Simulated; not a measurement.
**Cost against accuracy in the optics of AlP**

How far do the settings move the optical read-outs of AlP? The cell comes from an older database entry, whose edges can differ from later determinations, mostly by under a per cent.

Method: DFT, PBE, plane-wave PAW, default files, scalar-relativistic, independent-particle optical response without local fields.

Report form: the programs' logs are mostly left out.

The database entry behind the starting cell differs from later determinations by our own check (0.1 to 0.3 % short, probably kX units), so it need not match the best structure at ambient conditions.

## Step 1: The starting structure

The structure is cubic, space group F-43m (No. 216). The conventional cell has a = 5.451 Å, b = 5.451 Å, c = 5.451 Å, α = 90.00°, β = 90.00°, γ = 90.00°. P has 4 Al at 2.36 Å nearest. Nearest to Al lie 4 P at 2.36 Å. Farther neighbours are not listed.

Structure file:

```cif
data_structure
_symmetry_space_group_name_H-M 'P 1'
_symmetry_Int_Tables_number 1
_cell_length_a 3.8544
_cell_length_b 3.8544
_cell_length_c 3.8544
_cell_angle_alpha 60.000
_cell_angle_beta 60.000
_cell_angle_gamma 60.000
_cell_volume 40.49
loop_
_atom_site_label
_atom_site_type_symbol
_atom_site_fract_x
_atom_site_fract_y
_atom_site_fract_z
_atom_site_occupancy
P1 P 0.75000 0.75000 0.75000 1
Al2 Al 0.00000 0.00000 0.00000 1
```

## Step 2: Spectrum

The spectrum is a sum over vertical transitions between filled and empty bands at the fixed density, so many empty bands are needed.

Input file input.yaml:

```yaml
crystal:
  lattice:
    - [0.0, 2.7255, 2.7255]
    - [2.7255, 0.0, 2.7255]
    - [2.7255, 2.7255, 0.0]
  atoms:
    - { symbol: P, position: [0.75, 0.75, 0.75] }
    - { symbol: Al, position: [0.0, 0.0, 0.0] }
kpoints:
  mp_grid: { grid: [7, 7, 7] }
scf:
  occupations: { method: fixed }
hamiltonian:
  xc: pbe
  pseudopotentials: { kind: paw }
output:
  optics:
    e_range: [0, 30]
    de: 0.05
    sigma: 0.2
    nscf_kmesh: { grid: [10, 10, 10] }
    bands: auto
```

On the command line:

```sh
> dft run input.yaml --threads 2 --pin off --max-ram 5120MiB --backend cpu --events-out ev --progress --plain --runs-dir out
```

Wall time 10 s (2 threads of Arm Neoverse V1, shared host); peak memory 0.4 GiB; 19 s of CPU time.

This step gave:

| Item | Value |
| --- | --- |
| electronic dielectric constant ε∞, mean over x, y and z (by symmetry where fewer were run) | 8.709 |
| absorption onset, first axis (α over 10⁴ cm⁻¹, or the direct gap if that lies higher) | 3.350 eV |
| main peak of Im epsilon, first axis | 4.515 eV |
| centre of weight of the strongest loss peak in the window | 17.03 eV |
| photocurrent from vertical transitions in a film 500 nm thick on a perfect mirror (two passes), AM1.5G, no front reflection, all carriers collected | 0.6742 mA/cm² |
| least direct gap on the mesh | 3.350 eV |
| bands summed | 24 |
| spectra valid up to | 27.48 eV |
| program's estimate of the k-sum error in Im epsilon | 0.09 % |
| electrons in the f-sum | 7.071 |

The Im ε, any direction has structure finer than the step of the table below, so its rows give means over 1 eV, whole bins alone (the curve runs from 0 to 26.4 eV). Peaks (eV: height): 4.5: 35.5.

Table of Im ε, any direction by photon energy; means over each step:

```csv
photon energy (eV),"Im ε, any direction"
2,0
3,0.146
4,17.6
5,20.6
6,11.0
7,5.26
8,3.14
9,2.02
10,1.25
11,0.745
12,0.507
13,0.367
14,0.267
15,0.250
16,0.199
17,0.145
18,0.106
19,0.0731
20,0.0591
21,0.0548
22,0.0493
23,0.0357
24,0.0299
25,0.0281
```

## Step 3: Settings drawn wide

A setting or two is moved away from the usual value to see whether the spectrum cares.

Edit input.yaml of step 2 so:

```diff
@@ -9,5 +9,6 @@
 kpoints:
-  mp_grid: { grid: [7, 7, 7] }
+  mp_grid: { grid: [7, 7, 7], shift: [0.5, 0.5, 0.5] }
 scf:
   occupations: { method: fixed }
+  algorithm: density_mixing
 hamiltonian:
```

The job ended after 25 s (2 threads; peak memory 0.51 GiB; 50 s of CPU time).

Numbers from this step:

```
electronic dielectric constant ε∞, mean over x, y and z (by symmetry where fewer were run)                                                          : 8.706
main peak of Im epsilon, first axis                                                                                                                 : 4.516 eV
photocurrent from vertical transitions in a film 500 nm thick on a perfect mirror (two passes), AM1.5G, no front reflection, all carriers collected : 0.6733 mA/cm²
```

The runs together. The Im ε by photon energy; read off at these points:

```csv
photon energy (eV),base run,settings drawn wide
3.0,0.00133,0.00132
3.5,1.55,1.54
4.0,16.9,16.9
4.5,35.5,35.5
5.0,16.5,16.5
5.5,16.2,16.2
6.0,10.1,10.1
6.5,7.11,7.12
7.0,5.16,5.16
7.5,3.90,3.91
8.0,3.14,3.15
8.5,2.41,2.41
9.0,2.07,2.07
9.5,1.52,1.52
10.0,1.25,1.25
10.5,1.000,1.00
11.0,0.731,0.731
11.5,0.553,0.554
12.0,0.517,0.517
12.5,0.450,0.451
13.0,0.356,0.356
13.5,0.301,0.301
14.0,0.260,0.260
14.5,0.256,0.256
15.0,0.255,0.255
15.5,0.231,0.231
16.0,0.198,0.198
16.5,0.169,0.170
17.0,0.145,0.145
17.5,0.116,0.116
18.0,0.111,0.111
18.5,0.0873,0.0873
19.0,0.0716,0.0717
19.5,0.0639,0.0639
20.0,0.0569,0.0569
20.5,0.0597,0.0597
21.0,0.0544,0.0544
21.5,0.0504,0.0505
22.0,0.0516,0.0516
22.5,0.0427,0.0427
23.0,0.0354,0.0354
23.5,0.0307,0.0307
24.0,0.0304,0.0304
24.5,0.0296,0.0296
25.0,0.0322,0.0322
25.5,0.0160,0.0161
26.0,0.0169,0.0169
```

ε∞ stays at 8.71, the least direct gap stays at 3.35 eV, the onset stays at 3.35 eV and the main peak stays at 4.52 eV, at 2.5 times the base run's time.

## Step 4: Settings drawn wide

Against step 2, at the same geometry, the density grid, the cutoff and the accuracy preset change.

A run with unusual but legal settings.

input.yaml, the sections that differ from step 3:

```yaml
kpoints:
  mp_grid: { grid: [7, 7, 7] }
scf:
  occupations: { method: fixed }
basis:
  ecutrho_ratio: 12
  ecutwfc: "350 eV"
accuracy: high
# crystal, hamiltonian, output: as in step 3
```

The job ended after 8.7 s (2 threads; peak memory 0.41 GiB).

The run finished with changed settings (basis.ecutrho_ratio = 12, accuracy = "high" and basis.ecutwfc = "350 eV"); it serves as a test.

ε∞ stays at 8.71, the least direct gap stays at 3.35 eV, the onset stays at 3.35 eV and the main peak stays at 4.52 eV, at about the same cost.

The runs together. Im ε against photon energy; read off at these points:

```csv
photon energy (eV),sound run,this run
3.0,0.00133,0.00129
3.5,1.55,1.55
4.0,16.9,16.9
4.5,35.5,35.5
5.0,16.5,16.5
5.5,16.2,16.2
6.0,10.1,10.1
6.5,7.11,7.12
7.0,5.16,5.17
7.5,3.90,3.91
8.0,3.14,3.15
8.5,2.41,2.41
9.0,2.07,2.07
9.5,1.52,1.52
10.0,1.25,1.25
10.5,1.000,1.00
11.0,0.731,0.732
11.5,0.553,0.554
12.0,0.517,0.517
12.5,0.450,0.450
13.0,0.356,0.356
13.5,0.301,0.300
14.0,0.260,0.259
14.5,0.256,0.256
15.0,0.255,0.255
15.5,0.231,0.231
16.0,0.198,0.198
16.5,0.169,0.169
17.0,0.145,0.145
17.5,0.116,0.116
18.0,0.111,0.111
18.5,0.0873,0.0875
19.0,0.0716,0.0718
19.5,0.0639,0.0640
20.0,0.0569,0.0570
20.5,0.0597,0.0598
21.0,0.0544,0.0545
21.5,0.0504,0.0505
22.0,0.0516,0.0518
22.5,0.0427,0.0429
23.0,0.0354,0.0355
23.5,0.0307,0.0308
24.0,0.0304,0.0305
24.5,0.0296,0.0297
25.0,0.0322,0.0326
25.5,0.0160,0.0162
26.0,0.0169,0.0169
```

## Step 5: What came out

```
electronic dielectric constant ε∞, mean over x, y and z (by symmetry where fewer were run) (independent particles)                                  : 8.71
absorption onset, first axis (α over 10⁴ cm⁻¹, or the direct gap if that lies higher)                                                               : 3.35 eV
main peak of Im epsilon, first axis                                                                                                                 : 4.52 eV
centre of weight of the strongest loss peak in the window, first axis                                                                               : 17.0 eV
photocurrent from vertical transitions in a film 500 nm thick on a perfect mirror (two passes), AM1.5G, no front reflection, all carriers collected : 0.674 mA/cm²
```

**Reading.** ε∞ changes by under 1 % in “settings drawn wide”. Absorption passes 10⁴ cm⁻¹ from the direct gap on, 3.35 eV, in the ultraviolet, so the visible is passed. Excitons and phonon-assisted transitions are missing, and so are local fields; PBE gaps are as a rule too small, which pulls the onset down and ε∞ up. In the base run ε includes the program's bounded estimate of what the bands above those summed add.

[Logs are printed without paths, hosts, clocks, repeated set-up lines and the standing remarks that a program may print on its own settings, such as how far it seeks lower states.]

[Hosts, paths, dates, database ids (printed as entryN), source tags and the programs' standing remarks are cut or masked in the printed files.]
